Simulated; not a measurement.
# P_B in BP (F-43m), charge 0

Aim: the structure, spin and electronic states of P_B in BP (F-43m) with charge 0. The model is a cell of 64 host atoms with 1 B taken out and 1 P put in.

Main program and level: unnamed code; plane-wave PAW DFT, LDA; relaxation and single points of a defect supercell.

## (1) Starting point

The cell holds 64 atoms: 31 B and 33 P. Cell: a = 8.982 Å, b = 8.982 Å, c = 8.982 Å, α = 90.0°, β = 90.0°, γ = 90.0°. It derives from BP (space group F-43m). Nearest the centre at fractional (0.500, 0.500, 0.500): P57 at 0.00 Å, P31 at 1.94 Å, P53 at 1.94 Å, P8 at 1.94 Å, P46 at 1.94 Å, B50 at 3.18 Å, B28 at 3.18 Å, B12 at 3.18 Å.

Known beforehand: the electronic dielectric constant, 9.31, and the static one, 9.42, computed on the host (DFPT, PBEsol, on the r2SCAN cell), and a cell off the functional's own equilibrium shifts the ionic part.

The cell's shortest repeat is 9.0 Å.

Spin is on, and the cell's moment is fixed at 2 μB.

## (2) Relaxation, LDA

Each atom starts 0.05 Å or so off its site in a random direction: a symmetric start keeps its symmetry, and would miss off-centre moves and Jahn–Teller distortions. Forces are taken at the zone centre alone. The moment is locked at 2 μB to get this spin state; other moments, where tried, are runs of their own.

Input file q0_M2.relax_smeared/input.yaml:

```yaml
crystal:
  lattice:
    - [8.98158614, 0.0, 0.0]
    - [0.0, 0.0, -8.98158614]
    - [0.0, 8.98158614, 0.0]
  atoms:
    - { symbol: B, position: [0.0, 0.0, 0.0] }
    - { symbol: B, position: [0.0, 0.25, 0.25] }
    - { symbol: B, position: [0.25, 0.0, 0.25] }
    - { symbol: B, position: [0.25, 0.25, 0.0] }
    - { symbol: P, position: [0.125, 0.125, 0.375] }
    - { symbol: P, position: [0.125, 0.375, 0.125] }
    - { symbol: P, position: [0.375, 0.125, 0.125] }
    - { symbol: P, position: [0.375, 0.375, 0.375] }
    - { symbol: B, position: [0.0, 0.0, 0.5] }
    - { symbol: B, position: [0.0, 0.25, 0.75] }
    - { symbol: B, position: [0.25, 0.0, 0.75] }
    - { symbol: B, position: [0.25, 0.25, 0.5] }
    - { symbol: P, position: [0.125, 0.125, 0.875] }
    - { symbol: P, position: [0.125, 0.375, 0.625] }
    - { symbol: P, position: [0.375, 0.125, 0.625] }
    - { symbol: P, position: [0.375, 0.375, 0.875] }
    - { symbol: B, position: [0.0, 0.5, 0.0] }
    - { symbol: B, position: [0.0, 0.75, 0.25] }
    - { symbol: B, position: [0.25, 0.5, 0.25] }
    - { symbol: B, position: [0.25, 0.75, 0.0] }
    - { symbol: P, position: [0.125, 0.625, 0.375] }
    - { symbol: P, position: [0.125, 0.875, 0.125] }
    - { symbol: P, position: [0.375, 0.625, 0.125] }
    - { symbol: P, position: [0.375, 0.875, 0.375] }
    - { symbol: B, position: [0.0, 0.5, 0.5] }
    - { symbol: B, position: [0.0, 0.75, 0.75] }
    - { symbol: B, position: [0.25, 0.5, 0.75] }
    - { symbol: B, position: [0.25, 0.75, 0.5] }
    - { symbol: P, position: [0.125, 0.625, 0.875] }
    - { symbol: P, position: [0.125, 0.875, 0.625] }
    - { symbol: P, position: [0.375, 0.625, 0.625] }
    - { symbol: P, position: [0.375, 0.875, 0.875] }
    - { symbol: B, position: [0.5, 0.0, 0.0] }
    - { symbol: B, position: [0.5, 0.25, 0.25] }
    - { symbol: B, position: [0.75, 0.0, 0.25] }
    - { symbol: B, position: [0.75, 0.25, 0.0] }
    - { symbol: P, position: [0.625, 0.125, 0.375] }
    - { symbol: P, position: [0.625, 0.375, 0.125] }
    - { symbol: P, position: [0.875, 0.125, 0.125] }
    - { symbol: P, position: [0.875, 0.375, 0.375] }
    - { symbol: B, position: [0.5, 0.0, 0.5] }
    - { symbol: B, position: [0.5, 0.25, 0.75] }
    - { symbol: B, position: [0.75, 0.0, 0.75] }
    - { symbol: B, position: [0.75, 0.25, 0.5] }
    - { symbol: P, position: [0.625, 0.125, 0.875] }
    - { symbol: P, position: [0.625, 0.375, 0.625] }
    - { symbol: P, position: [0.875, 0.125, 0.625] }
    - { symbol: P, position: [0.875, 0.375, 0.875] }
    - { symbol: B, position: [0.5, 0.5, 0.0] }
    - { symbol: B, position: [0.5, 0.75, 0.25] }
    - { symbol: B, position: [0.75, 0.5, 0.25] }
    - { symbol: B, position: [0.75, 0.75, 0.0] }
    - { symbol: P, position: [0.625, 0.625, 0.375] }
    - { symbol: P, position: [0.625, 0.875, 0.125] }
    - { symbol: P, position: [0.875, 0.625, 0.125] }
    - { symbol: P, position: [0.875, 0.875, 0.375] }
    - { symbol: P, position: [0.5, 0.5, 0.5] }
    - { symbol: B, position: [0.5, 0.75, 0.75] }
    - { symbol: B, position: [0.75, 0.5, 0.75] }
    - { symbol: B, position: [0.75, 0.75, 0.5] }
    - { symbol: P, position: [0.625, 0.625, 0.875] }
    - { symbol: P, position: [0.625, 0.875, 0.625] }
    - { symbol: P, position: [0.875, 0.625, 0.625] }
    - { symbol: P, position: [0.875, 0.875, 0.875] }
  host:
    repeats: [2, 2, 2]
    atoms:
      - { symbol: B, position: [0.0, 0.0, 0.0] }
      - { symbol: B, position: [0.0, 0.5, 0.5] }
      # ... 6 more atoms of the perfect host
basis:
  ecutwfc: 420
  xc_grid: 2
hamiltonian:
  xc: lda
kpoints:
  mp_grid: { grid: [1, 1, 1] }
magnetization:
  spin_polarized: true
  initial_magnetization: 2
  spin_locking: { lock_magnetization: hard }
scf:
  occupations: { method: fermi_dirac, width: 0.01 }
  max_iter: 100
output:
  forces: true
  charged_corrections:
    epsilon: 9.31
    static_epsilon: 9.42
    defect_position: [0.5, 0.5, 0.5]
relax:
  f_tol: 0.01
  max_steps: 80
  random_displacement: { amplitude: 0.05, seed: 1362 }
checkpoint:
  write: "../q0_M2.relax_smeared.run"
  compress: false
  write_wavefunctions: true
  write_every: 100000
```

On the command line:

```sh
> dft run input.yaml --threads 4 --pin off --max-ram 9420MiB --backend cpu --events-out ev --progress --plain --runs-dir out
```

Numbers of over 12 decimals in the logs are rounded to 6 here.

The program printed:

```text
[... repeated set-up lines and file paths are left out, and long positions are rounded to six places ...]
Engine: dft, aarch64-unknown-linux-gnu
Pseudopotentials: kind: paw
Pseudopotential: B, paw, valence charge 3, recommended cutoff 420 eV (normal), B.paw
Pseudopotential: P, paw, valence charge 5, recommended cutoff 420 eV (normal), P.paw
Functional definition: SPW92
  exchange = slater_x
  correlation = pw_c
Crystal: 64 atoms, lattice volume = 724.535 Å³
Basis set: ecut = 420 eV, 14147 PW (Γ), exchange–correlation on 128×128×128 points (8 copies of the dense FFT grid, shifted against one another)
Bands: 194, of which v1, the nominal top of the filled ones, is band 129 counted from 1 (128 counted from 0)
Symmetry: 1 space group operations
k-points: 1
Non-local potential: B, projectors of the file, l = 0: 2, l = 1: 2, l = 2: 1
Non-local potential: P, projectors of the file, l = 0: 2, l = 1: 2, l = 2: 2
PAW form: soft (Blöchl's): semilocal exchange-correlation on the pseudo side does not see the compensation charge
PAW frozen core: B, regenerated for the run's functional, and the local potential with it (the file was generated under x = pbe(κ = 0.804, μ = 0.219515), c = pbe(β = 0.066725))
PAW frozen core: P, regenerated for the run's functional, and the local potential with it (the file was generated under x = pbe(κ = 0.804, μ = 0.219515), c = pbe(β = 0.066725))
PAW one-centre angular grid: B, 110 points (default); XC on 64 Gauss nodes
PAW one-centre angular grid: P, 110 points (default); XC on 64 Gauss nodes
Initial density: superposition of atomic densities (chi_scale 0.1, normalization cell)
Starting moments: Σ|m| = 2 μB on 64 of 64 sites
Initial wavefunctions: pseudopotential atomic-orbital guess
Functional: x = slater, c = lda
SCF iter   1: F=—  HF=-28642.072925 eV  |F-HF|=—  |Δ(HF+E_count)|=         —  Δρ=4.95e-2 (↑4.85e-2 ↓4.95e-2)  dr2=7.82e1  dr2_m=1.70e-2  M=2.000 μB ∫|m|=2.000 μB  β_m=0.30  ethr=3.10e-3  ⟨swp⟩=8.0  Hψ=1964  notcnv=0  defer=62
preconditioner: auto → Resta (q_TF=auto, 2.297 Å⁻¹)  ε∞=5.0  [insulator: Δε(μ)=0.027 eV  Ē_g=11.143 eV  σ=0.010 eV  W_gap=0.59  n_scr=146 (ndim 8)  ℏωp=22.2 eV  f_vac=0.000  D(μ)=32.72/eV (n_scr^D=256)  ε∞_Penn≈5.0]
spin=Collinear: Resta preconditioning applied to the charge; magnetization (m = ρ↑ − ρ↓) channel mixes plain (no charge-response kernel on spin).
SCF iter   2: F=—  HF=-28625.838240 eV  |F-HF|=—  |Δ(HF+E_count)|=    1.62e1  Δρ=3.27e-2 (↑3.19e-2 ↓3.27e-2)  dr2=3.16e1  dr2_m=1.73e-2  M=2.000 μB ∫|m|=2.001 μB  β_m=0.55  ethr=3.10e-3  ⟨swp⟩=2.5  Hψ=701  notcnv=0  defer=114
SCF iter   3: F=—  HF=-28614.299818 eV  |F-HF|=—  |Δ(HF+E_count)|=    1.15e1  Δρ=6.11e-3 (↑5.95e-3 ↓6.11e-3)  dr2=1.13e0  dr2_m=2.32e-3  M=2.000 μB ∫|m|=2.013 μB  β_m=0.68  ethr=3.10e-3  ⟨swp⟩=3.0  Hψ=563  notcnv=0  defer=114
SCF iter   4: F=—  HF=-28613.941098 eV  |F-HF|=—  |Δ(HF+E_count)|=   3.59e-1  Δρ=1.49e-3 (↑1.49e-3 ↓1.22e-3)  dr2=9.03e-2  dr2_m=9.65e-4  M=2.000 μB ∫|m|=2.024 μB  β_m=0.69  ethr=4.37e-4  ⟨swp⟩=4.0  Hψ=732  notcnv=0  defer=114
SCF iter   5: F=—  HF=-28613.932627 eV  |F-HF|=—  |Δ(HF+E_count)|=   8.47e-3  Δρ=6.45e-4 (↑6.45e-4 ↓5.30e-4)  dr2=9.27e-3  dr2_m=2.16e-4  M=2.000 μB ∫|m|=2.023 μB  β_m=0.80  ethr=3.50e-5  ⟨swp⟩=3.5  Hψ=471  notcnv=0  defer=114
SCF iter   6: F=—  HF=-28613.933538 eV  |F-HF|=—  |Δ(HF+E_count)|=   9.11e-4  Δρ=3.10e-4 (↑3.10e-4 ↓1.29e-4)  dr2=2.59e-3  dr2_m=1.25e-4  M=2.000 μB ∫|m|=2.023 μB  β_m=0.70  ethr=3.59e-6  ⟨swp⟩=4.0  Hψ=674  notcnv=0  defer=114
SCF iter   7: F=—  HF=-28613.933367 eV  |F-HF|=—  |Δ(HF+E_count)|=   1.70e-4  Δρ=6.39e-5 (↑6.39e-5 ↓5.29e-5)  dr2=1.14e-4  dr2_m=2.72e-6  M=2.000 μB ∫|m|=2.023 μB  β_m=0.72  ethr=1.01e-6  ⟨swp⟩=2.5  Hψ=386  notcnv=0  defer=114
SCF iter   8: F=—  HF=-28613.934072 eV  |F-HF|=—  |Δ(HF+E_count)|=   7.05e-4  Δρ=1.44e-5 (↑1.44e-5 ↓1.34e-5)  dr2=5.85e-6  dr2_m=7.87e-8  M=2.000 μB ∫|m|=2.023 μB  β_m=0.77  ethr=4.41e-8  ⟨swp⟩=2.5  Hψ=487  notcnv=0  defer=114
SCF iter   9: F=—  HF=-28613.934072 eV  |F-HF|=—  |Δ(HF+E_count)|=   2.26e-7  Δρ=5.16e-6 (↑5.16e-6 ↓3.58e-6)  dr2=1.04e-6  dr2_m=2.23e-8  M=2.000 μB ∫|m|=2.023 μB  β_m=0.79  ethr=9.69e-10  ⟨swp⟩=5.0  Hψ=1105  notcnv=0
SCF iter  10: F=-28613.934072 eV  HF=-28613.934072 eV  |F-HF|=5.37e-9  |Δ(HF+E_count)|=   6.07e-8  Δρ=1.11e-6 (↑1.11e-6 ↓1.02e-6)  dr2=3.39e-8  dr2_m=9.85e-10  M=2.000 μB ∫|m|=2.023 μB  ethr=4.05e-10  ⟨swp⟩=3.0  Hψ=822  notcnv=0
SCF 1 converged in 10 iterations: F = -28613.934072 eV  dr2 = 3.39e-8
  greatest PAW one-centre occupation: 0.793 electrons in one spin orbital (limit 2), on the P atom at site 56 (counted from 0), in its partial waves of l = 0
relax step   1: F+E_penalty+E_count = -28613.93407175 eV  Δ(F+E_penalty+E_count) = +0.000e0 eV  max|allowed force component| = 4.449e0 eV/Å  Δτ_max = 0.0000 Å  (10 SCF iters, dr2 threshold 2.50e-6 eV, accepted)
[... the SCF cycles and remarks between the steps are left out from here to the last step ...]
relax step   2: F+E_penalty+E_count = -28617.59351379 eV  Δ(F+E_penalty+E_count) = -3.659e0 eV  max|allowed force component| = 1.296e0 eV/Å  Δτ_max = 0.1984 Å  (6 SCF iters, dr2 threshold 1.00e-4 eV, accepted)
relax step   3: F+E_penalty+E_count = -28618.15554153 eV  Δ(F+E_penalty+E_count) = -5.620e-1 eV  max|allowed force component| = 1.134e0 eV/Å  Δτ_max = 0.1934 Å  (5 SCF iters, dr2 threshold 1.00e-4 eV, accepted)
relax step   4: F+E_penalty+E_count = -28618.28134444 eV  Δ(F+E_penalty+E_count) = -1.258e-1 eV  max|allowed force component| = 4.572e-1 eV/Å  Δτ_max = 0.2000 Å  (7 SCF iters, dr2 threshold 1.00e-4 eV, accepted)
relax step   5: F+E_penalty+E_count = -28618.14112456 eV  Δ(F+E_penalty+E_count) = +1.402e-1 eV  max|allowed force component| = 1.876e0 eV/Å  Δτ_max = 0.2000 Å  (6 SCF iters, dr2 threshold 3.40e-5 eV, rejected (line search))
relax step   6: F+E_penalty+E_count = -28618.32586872 eV  Δ(F+E_penalty+E_count) = -4.452e-2 eV  max|allowed force component| = 3.591e-1 eV/Å  Δτ_max = 0.0508 Å  (7 SCF iters, accepted)
relax step   7: F+E_penalty+E_count = -28618.30142167 eV  Δ(F+E_penalty+E_count) = +2.445e-2 eV  max|allowed force component| = 4.612e-1 eV/Å  Δτ_max = 0.0956 Å  (5 SCF iters, dr2 threshold 2.10e-5 eV, rejected (line search))
relax step   8: F+E_penalty+E_count = -28618.33585157 eV  Δ(F+E_penalty+E_count) = -9.983e-3 eV  max|allowed force component| = 1.043e-1 eV/Å  Δτ_max = 0.0321 Å  (7 SCF iters, accepted)
relax step   9: F+E_penalty+E_count = -28618.33677012 eV  Δ(F+E_penalty+E_count) = -9.185e-4 eV  max|allowed force component| = 4.298e-2 eV/Å  Δτ_max = 0.0073 Å  (5 SCF iters, dr2 threshold 9.17e-7 eV, accepted)
relax step  10: F+E_penalty+E_count = -28618.33714331 eV  Δ(F+E_penalty+E_count) = -3.732e-4 eV  max|allowed force component| = 1.673e-2 eV/Å  Δτ_max = 0.0039 Å  (5 SCF iters, dr2 threshold 1.56e-7 eV, accepted)
SCF iter   1: F=—  HF=-28618.336506 eV  |F-HF|=—  |Δ(HF+E_count)|=         —  Δρ=4.06e-5 (↑4.06e-5 ↓3.04e-5)  dr2=3.97e-5  dr2_m=1.76e-6  M=2.000 μB ∫|m|=2.042 μB  β_m=0.30  ethr=1.56e-7  ⟨swp⟩=4.5  Hψ=912  notcnv=0  defer=114
SCF iter   2: F=—  HF=-28618.337192 eV  |F-HF|=—  |Δ(HF+E_count)|=   6.86e-4  Δρ=2.75e-5 (↑2.75e-5 ↓2.10e-5)  dr2=1.43e-5  dr2_m=8.29e-7  M=2.000 μB ∫|m|=2.042 μB  β_m=0.55  ethr=1.54e-8  ⟨swp⟩=2.0  Hψ=454  notcnv=0  defer=114
SCF iter   3: F=—  HF=-28618.337190 eV  |F-HF|=—  |Δ(HF+E_count)|=   2.25e-6  Δρ=5.74e-6 (↑5.74e-6 ↓4.45e-6)  dr2=4.10e-7  dr2_m=3.88e-8  M=2.000 μB ∫|m|=2.042 μB  β_m=0.72  ethr=5.53e-9  ⟨swp⟩=2.0  Hψ=484  notcnv=0  defer=114
iter 4 did not close the SCF: its close was put off for a magnetic moment that had not settled (scf_convergence_deferred on its scf_iter line)
SCF iter   4: F=-28618.337190 eV  HF=-28618.337190 eV  |F-HF|=2.36e-9  |Δ(HF+E_count)|=   2.89e-8  Δρ=6.72e-7 (↑6.72e-7 ↓6.65e-7)  dr2=1.13e-8  dr2_m=4.84e-10  M=2.000 μB ∫|m|=2.042 μB  β_m=0.82  ethr=3.88e-11  ⟨swp⟩=4.5  Hψ=1045  notcnv=0
SCF iter   5: F=-28618.337190 eV  HF=-28618.337190 eV  |F-HF|=4.77e-10  |Δ(HF+E_count)|=  6.00e-10  Δρ=1.84e-7 (↑1.68e-7 ↓1.84e-7)  dr2=1.19e-9  dr2_m=1.10e-11  M=2.000 μB ∫|m|=2.042 μB  ethr=4.38e-12  ⟨swp⟩=1.0  Hψ=900  notcnv=0
SCF 11 converged in 5 iterations: F = -28618.337190 eV  dr2 = 1.19e-9
relax step  11: F+E_penalty+E_count = -28618.33718953 eV  Δ(F+E_penalty+E_count) = -4.621e-5 eV  max|allowed force component| = 5.410e-3 eV/Å  Δτ_max = 0.0013 Å  (5 SCF iters, accepted)
NSCF: frozen V_eff on 1 k-points
the band table was solved once a step of the walk had ended and its energy, with any forces and stress, was formed, with the checks that follow a solve (2008 applications of the Hamiltonian). They found nothing against the state; [...]
SCF converged after 5 iterations
Magnetization: 2.0000 μB (130.0000 up, 128.0000 down)
Absolute magnetization: 2.0450 μB (∫|ρ↑−ρ↓|, with the PAW one-centre terms)
Spin contamination: 0.0009 ħ² per cell (⟨S²⟩ above its minimum at these occupations)
Per-site moments (μB) at R_I (Å): [(0.00523443, 0.803996), (0.00428429, 0.801667), (0.00266135, 0.800500), [... 61 left out ...]
Free energy (F): -28618.337190 eV
Harris-Foulkes:  -28618.337190 eV  (|F-HF|=4.77e-10)
Internal energy: -28618.337011 eV  (E = F + TS)
E sigma→0 (E₀):  -28618.337100 eV
Entropy (-TS):   -0.000178 eV (-0.003 meV/atom)
Fermi energy:    10.529982 (↑ 10.757529, ↓ 10.009435) eV
--- Per-component energies (eV) ---
  E_band       = 794.103878
  E_kinetic    = 4023.167165
  E_local      = -2191.041744  (includes V_loc(G=0)·N_el)
  E_nonlocal   = 1528.859723
  E_hartree    = 541.904423
  E_xc         = -3077.518534
  E_vxc        = -3275.435478  (∫ρ·V_xc dr)
  E_paw        = -20077.555663  (= ΣΔE_a)
  E_vpaw       = -375.254614  (= ΣTr[D̂ρ^β])
  E_aug_tail   = -0.000011  (compensation charges beyond the density's cutoff)
  E_ewald      = -9371.445834
  E_core_change = 5.293462  (= ΣΔE_core)
  E_smearing   = -0.000178  (= −TS)
  E_closure    = 0.000000  (closes the sum)
  Σ components = -28618.337190   (vs F -28618.337190, Δ=0.00e0)
--- Forces (eV/Å), atoms counted from 1 ---
  atom   1  B      0.00001081     0.00019090    -0.00001467
  atom   2  B     -0.00092152    -0.00002370     0.00035222
  [... 5 atoms left out ...]
  atom   8  P      0.00044900    -0.00381050    -0.00061858
  [... 3 atoms left out ...]
  atom  12  B      0.00102558     0.00170362     0.00093984
  [... 6 atoms left out ...]
  atom  19  B      0.00059992     0.00001396    -0.00063919
  [... 7 atoms left out ...]
  atom  27  B      0.00020116    -0.00088136    -0.00024622
  [... 3 atoms left out ...]
  atom  31  P      0.00213913     0.00114604     0.00173467
  [... 10 atoms left out ...]
  atom  42  B     -0.00052564    -0.00153676     0.00036463
  [... 1 atom left out ...]
  atom  44  B      0.00154974    -0.00029635     0.00143531
  [... 1 atom left out ...]
  atom  46  P     -0.00015321     0.00541031     0.00057482
  [... 6 atoms left out ...]
  atom  53  P     -0.00138488    -0.00366910    -0.00008137
  [... 3 atoms left out ...]
  atom  57  P     -0.00173229     0.00225405    -0.00226391
  [... 7 atoms left out ...]
  max |Σ_I F_I| component: 5.69e-6 eV/Å
--- Band table (eV) ---
  k-point 0 ↑: bands = ["-6.3012", "-5.1549", "-4.6936", "-4.6934", [... 186 left out ...] "16.1307", "16.1819", "16.1882", "16.1884"]
  k-point 0 ↓: bands = ["-6.2346", "-5.0745", "-4.6462", "-4.6461", [... 186 left out ...] "16.1575", "16.2215", "16.2216", "16.2309"]
--- Relaxed structure (11 steps of the walk, 9 accepted, 0 SCFs on fresh bases) ---
  F+E_penalty+E_count = -28618.33718953 eV   max|allowed force component| = 5.410e-3 eV/Å
  atoms:
    - { symbol: B, position: [-0.000127, 2.1319172125730377e-5, -0.000152] }
    - { symbol: B, position: [-0.000306, 0.250347, 0.250174] }
    [... 5 atoms left out ...]
    - { symbol: P, position: [0.359422, 0.360650, 0.360536] }
    [... 3 atoms left out ...]
    - { symbol: B, position: [0.246258, 0.247803, 0.500754] }
    [... 6 atoms left out ...]
    - { symbol: B, position: [0.246276, 0.500900, 0.247651] }
    [... 7 atoms left out ...]
    - { symbol: B, position: [0.247384, 0.498835, 0.752324] }
    [... 3 atoms left out ...]
    - { symbol: P, position: [0.361939, 0.637947, 0.637727] }
    [... 10 atoms left out ...]
    - { symbol: B, position: [0.498996, 0.247825, 0.753426] }
    [... 1 atom left out ...]
    - { symbol: B, position: [0.751874, 0.248020, 0.499140] }
    [... 1 atom left out ...]
    - { symbol: P, position: [0.639219, 0.360683, 0.640208] }
    [... 6 atoms left out ...]
    - { symbol: P, position: [0.639248, 0.640461, 0.360538] }
    [... 3 atoms left out ...]
    - { symbol: P, position: [0.506032, 0.493858, 0.493676] }
    [... 7 atoms left out ...]
```

The job ended after 1.7 min (4 threads of Arm Neoverse N1, shared host; peak memory 1.1 GiB; 6.8 min of CPU time).

Step by step:

| step | energy less that of the first step (eV) | largest force component (eV/Å) |
| --- | --- | --- |
| 1 | 0.0000 | 4.4488 |
| 2 | -3.6594 | 1.2964 |
| 3 | -4.2215 | 1.1343 |
| 4 | -4.3473 | 0.4572 |
| 5 | -4.2071 | 1.8763 |
| 6 | -4.3918 | 0.3591 |
| 7 | -4.3674 | 0.4612 |
| 8 | -4.4018 | 0.1043 |
| 9 | -4.4027 | 0.0430 |
| 10 | -4.4031 | 0.0167 |
| 11 | -4.4031 | 0.0054 |

Relaxation steps 5, 7 were tried and not accepted.

The atoms that moved most (Å, from the sites as typed, ahead of the random displacement, the mean shift of all atoms taken out):

| atom | dx | dy | dz | length |
| --- | --- | --- | --- | --- |
| P8 | -0.140 | -0.127 | 0.128 | 0.228 |
| P53 | 0.128 | -0.127 | -0.140 | 0.228 |
| P46 | 0.128 | 0.139 | 0.128 | 0.228 |
| P31 | -0.117 | 0.117 | -0.117 | 0.203 |
| P57 | 0.054 | -0.054 | 0.054 | 0.094 |
| B12 | -0.033 | 0.009 | 0.019 | 0.040 |
| B60 | 0.019 | 0.009 | -0.033 | 0.040 |
| B19 | -0.033 | -0.019 | -0.009 | 0.039 |

The largest force component ends at 0.0054 eV/Å, within the tolerance of 0.01 eV/Å. The energy fell by 4.40 eV, counted from the randomly displaced start.

Neighbours of P57 at the end:

| atom | distance (Å) |
| --- | --- |
| P46 | 2.143 |
| P53 | 2.144 |
| P8 | 2.144 |
| P31 | 2.241 |
| B34 | 3.123 |
| B51 | 3.123 |
| B44 | 3.123 |
| B50 | 3.214 |
| B19 | 3.214 |
| B42 | 3.214 |
| B59 | 3.214 |
| B12 | 3.214 |
| B60 | 3.214 |

(Continued in part 2 of 2.)

[Logs are printed without paths, hosts, clocks, repeated set-up lines and the standing remarks that a program may print on its own settings, such as how far it seeks lower states.]

[Hosts, paths, dates, database ids (printed as entryN), source tags and the programs' standing remarks are cut or masked in the printed files.]

[A defect's name tells the site on which it was built; relaxed atoms can leave that site.]

[For some hosts the program warned that the k-mesh of the response run may be too coarse for force constants and the static dielectric constant; such warnings are not shown here.]
